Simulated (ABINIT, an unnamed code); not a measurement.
# KBr (Pm-3m): G0W0 with ABINIT, start to end, part 3 of 3

Wanted: ground state, empty states, screening and self-energy for KBr (Pm-3m).

ABINIT 10.8.3.22 (patched build); LDA and many-body steps on it, plane waves. Known limits of the many-body steps: not at the basis limit; no spin-orbit coupling; coarse k mesh.

So far. Step 4 (Empty states on the mesh, 2×2×2 mesh, 44 bands): On this mesh the gap is 3.473 eV. Step 5 (Screening, 2×2×2 mesh, 40 bands, screening to 98 eV): Local fields lower ε∞ by 15 %. On a Γ-centred mesh this coarse the value itself is usually too large, while a short band sum pulls it down.

## 6. Self-energy, 2×2×2 mesh, 40 bands, screening to 98 eV

The self-energy is evaluated for the states that the input lists, and the levels follow from it, in one-shot runs by the linearised quasiparticle equation.

This step: G0W0 on LDA, plane waves, norm-conserving pseudopotentials.

The input, run.abi:

```
acell 3*1.0 Angstrom
rprim 
  4.043499000000 0.000000000000 0.000000000000
  0.000000000000 4.043499000000 0.000000000000
  0.000000000000 0.000000000000 4.043499000000
ntypat 2
znucl 19 35
natom 2
typat 1 2
xred 
  0.000000000000 0.000000000000 0.000000000000
  0.500000000000 0.500000000000 0.500000000000
pp_dirpath "pseudos"
pseudos "K.upf, Br.upf"
ecut 32
ngkpt 2 2 2
nshiftk 1
shiftk 0 0 0
kptopt 1
chksymbreak 0
istwfk *1
occopt 1
irdwfk 1
optdriver 4
nband 40
gwcalctyp 0
ecutsigx 32
symsigma 1
nkptgw 2
kptgw 
  0.5000000000 0.5000000000 0.0000000000
  0.0000000000 0.0000000000 0.0000000000
bdgw 
  6 10
  6 11
ecuteps 3.6
irdscr 1
ppmodel 1
indata_prefix "in"
outdata_prefix "out"
tmpdata_prefix "tmp"
```

On the command line:

```console
> abinit run.abi > log
```

Numbers of over 12 decimals in the logs are rounded to 6 here.

The log of the run:

```text
.Version 10.8.3.22 of ABINIT. v10.8.2 released Aug 2026.

 Symmetries : space group Pm -3 m (#221); Bravais cP (primitive cubic)
[... echo of the input left out ...]
== DATASET  1 ==================================================================
-   mpi_nproc: 1, omp_nthreads: -1 (-1 if OMP is not activated)

--- !DatasetInfo
iteration_state: {dtset: 1, }
dimensions: {natom: 2, nkpt: 4, mband: 40, nsppol: 1, nspinor: 1, nspden: 1, mpw: 3900, }
cutoff_energies: {ecut:  32.0, pawecutdg:  -1.0, }
electrons: {nelect:   1.60000000E+01, charge:   0.00000000E+00, occopt:   1.00000000E+00, tsmear:   1.00000000E-02, }

 SIGMA: Calculation of the GW corrections

 Based on a program developped by R.W. Godby, V. Olevano, G. Onida, and L. Reining.
 Incorporated in ABINIT by V. Olevano, G.-M. Rignanese, and M. Torrent.
.Using double precision arithmetic ; gwpc =  8

[... cell and pseudopotentials left out ...]
--------------------------------------------------------------------------------

 ==== K-mesh for the wavefunctions ====
 Number of points in the irreducible wedge :     4
[... list of points left out ...]
 Together with 48 symmetry operations and time-reversal symmetry
 yields     8 points in the full Brillouin Zone.

 ==== Q-mesh for screening function ====
 Number of points in the irreducible wedge :     4
[... list of points left out ...]
 Together with 48 symmetry operations and time-reversal symmetry
 yields     8 points in the full Brillouin Zone.

 vcoul_init : cutoff-mode = AUXILIARY_FUNCTION
 q-points for optical limit:   1
     1)      0.000010    0.000020    0.000030
 setmesh: FFT mesh size selected  =    40x   40x   40
          total number of points  =        64000

 Number of electrons calculated from density =   16.0000; Expected =   16.0000
 average of density, n =  0.035863
 r_s =    1.8811
 omega_plasma =   18.2676 [eV]

 === KS Band Gaps ===
  >>>> For spin  1
   Minimum direct gap =   3.7415 [eV], located at k-point      :   0.0000  0.0000  0.0000
   Fundamental gap    =   3.4734 [eV], Top of valence bands at :   0.5000  0.5000  0.0000
                                       Bottom of conduction at :   0.0000  0.0000  0.0000
 SIGMA fundamental parameters:
 PLASMON POLE MODEL  1
 number of plane-waves for SigmaX                 3887
 number of plane-waves for SigmaC and W            147
 number of plane-waves for wavefunctions          3887
 number of bands                                    40
 number of independent spin polarizations            1
 number of spinorial components                      1
 number of k-points in IBZ                           4
 number of q-points in IBZ                           4
 number of symmetry operations                      48
 number of k-points in BZ                            8
 number of q-points in BZ                            8
 number of frequencies for dSigma/dE                 9
 frequency step for dSigma/dE [eV]                0.25
 number of omega for Sigma on real axis              0
 max omega for Sigma on real axis  [eV]           0.00
 zcut for avoiding poles [eV]                     0.10

 EPSILON^-1 parameters (SCR file):
 dimension of the eps^-1 matrix on file            147
 dimension of the eps^-1 matrix used               147
 number of plane-waves for wavefunctions          3887
 number of bands                                    40
 number of q-points in IBZ                           4
 number of frequencies                               2
 number of real frequencies                          1
 number of imag frequencies                          1

 matrix elements of self-energy operator (all in [eV])

 Perturbative Calculation

--- !SelfEnergy_ee
iteration_state: {dtset: 1, }
kpoint     : [   0.500,    0.500,    0.000, ]
spin       : 1
KS_gap     :    4.912
QP_gap     :    7.332
Delta_QP_KS:    2.420
data: !SigmaeeData |
     Band     E0 <VxcDFT>   SigX SigC(E0)      Z dSigC/dE  Sig(E)    E-E0       E
        6  -0.485 -11.786 -15.596   2.468   0.806  -0.241 -12.867  -1.081  -1.567
        7  -0.485 -11.786 -15.596   2.468   0.806  -0.241 -12.867  -1.081  -1.567
        8   0.934 -12.877 -16.623   2.588   0.810  -0.235 -13.814  -0.937  -0.003
        9   5.846  -7.855  -3.158  -2.950   0.849  -0.178  -6.372   1.483   7.329
       10   7.173  -9.021  -3.831  -2.941   0.846  -0.183  -7.119   1.902   9.076

--- !SelfEnergy_ee
iteration_state: {dtset: 1, }
kpoint     : [   0.000,    0.000,    0.000, ]
spin       : 1
KS_gap     :    3.741
QP_gap     :    6.059
Delta_QP_KS:    2.318
data: !SigmaeeData |
     Band     E0 <VxcDFT>   SigX SigC(E0)      Z dSigC/dE  Sig(E)    E-E0       E
        6   0.666 -12.659 -16.413   2.556   0.809  -0.236 -13.628  -0.969  -0.303
        7   0.666 -12.659 -16.413   2.556   0.809  -0.236 -13.628  -0.969  -0.303
        8   0.666 -12.659 -16.413   2.556   0.809  -0.236 -13.628  -0.969  -0.303
        9   4.407  -7.880  -3.262  -3.028   0.848  -0.179  -6.532   1.348   5.756
       10   6.528  -8.328  -3.363  -2.923   0.848  -0.179  -6.596   1.732   8.260
       11   6.528  -8.328  -3.363  -2.923   0.848  -0.179  -6.596   1.732   8.260

== END DATASET(S) ==============================================================
================================================================================

 -outvars: echo values of variables after computation  --------
           etotal      0.0000000000E+00
            nband          40
             nkpt           4
          spgroup         221
 [... the other variables as echoed above ...]

 Calculation completed.
```

This step gave:

```yaml
g0w0_gap_on_the_points_computed: 5.759 eV
starting_gap_on_the_mesh: 3.473 eV
k_of_the_valence_top: 0.5, 0.5, 0
k_of_the_conduction_bottom: 0, 0, 0
z_at_the_valence_top: 0.81
z_at_the_conduction_bottom: 0.848
least_direct_g0w0_gap_on_the_computed_points: 6.059 eV
```

The gap on the mesh goes from 3.47 eV to 5.76 eV, a correction of +2.29 eV.

Limits: finite bands, cutoff and mesh; no spin-orbit coupling; coarse k mesh. v1 is the top filled band, c1 the lowest empty one. Levels before and after the correction, in eV, zero at the valence-band top of each column:

```csv
,conduction bottom,valence top
Kohn-Sham,3.47,0.00
G0W0,5.76,0.00
```

```csv
,level,energy (eV)
Kohn-Sham,(0.5 0.5 0) v3-v2,-1.420
Kohn-Sham,(0.5 0.5 0) v1,0.000
Kohn-Sham,(0.5 0.5 0) c1,4.912
Kohn-Sham,(0.5 0.5 0) c2,6.239
Kohn-Sham,Γ v3-v1,-0.268
Kohn-Sham,Γ c1,3.473
Kohn-Sham,Γ c2-c3,5.593
G0W0,(0.5 0.5 0) v3-v2,-1.564
G0W0,(0.5 0.5 0) v1,0.000
G0W0,(0.5 0.5 0) c1,7.332
G0W0,(0.5 0.5 0) c2,9.079
G0W0,Γ v3-v1,-0.300
G0W0,Γ c1,5.759
G0W0,Γ c2-c3,8.263
```

## 8. Outcome

| Item | Value |
| --- | --- |
| LDA gap | 3.47 eV, indirect |
| G0W0 gap on the mesh | 5.76 eV |
| GW settings | 2×2×2 mesh, 40 bands, screening to 98 eV, Godby-Needs plasmon pole |
| known limits | not at the basis limit; no spin-orbit coupling; coarse k mesh |

In words: G0W0 moves the gap on the mesh from 3.47 eV to 5.76 eV (+2.29 eV), with Z of 0.81 and 0.85 at the edges. Local fields lower the RPA ε∞ on this mesh from 4.25 to 3.60; a Γ-centred mesh this coarse tends to raise both, most where the direct gap is narrow, while a short band sum lowers them. Only 2 of the mesh's irreducible points were corrected, so a valley elsewhere could overtake. The dearest step here is «bands along the symmetry lines». Bands and cutoff are finite, so the gap is not at the basis limit. The miss can reach some tenths of an eV and take either sign; the mesh is an error of its own. In the G0W0 run levels were corrected at 2 k points alone, so a gap called «on the mesh» is the least over those, and an edge elsewhere would be missed. The 2×2×2 mesh is coarse for this cell, which bears on the long-range parts of exchange and screening. The many-body steps are scalar-relativistic: spin-orbit coupling is not in them.

[Paths, hosts, dates, memory and timing lines, banners, echoed tables and standing remarks are left out of the program output.]

[Logs are printed without paths, hosts, clocks, repeated set-up lines and the standing remarks that a program may print on its own settings, such as how far it seeks lower states.]

[Runs of the session that timed out or met a known fault of the program may be left out.]

[Hosts, paths, dates, database ids (printed as entryN), source tags and the programs' standing remarks are cut or masked in the printed files.]

[G0W0 gaps are taken among the corrected bands and points alone; a level outside them can change the order at an edge.]

[Where the unnamed code stands beside ABINIT at settings called matched, ABINIT's density can come from a denser mesh and the files from another edition; pairs whose starting gaps differed by over 0.03 eV were left out, so agreement reads better than it is.]
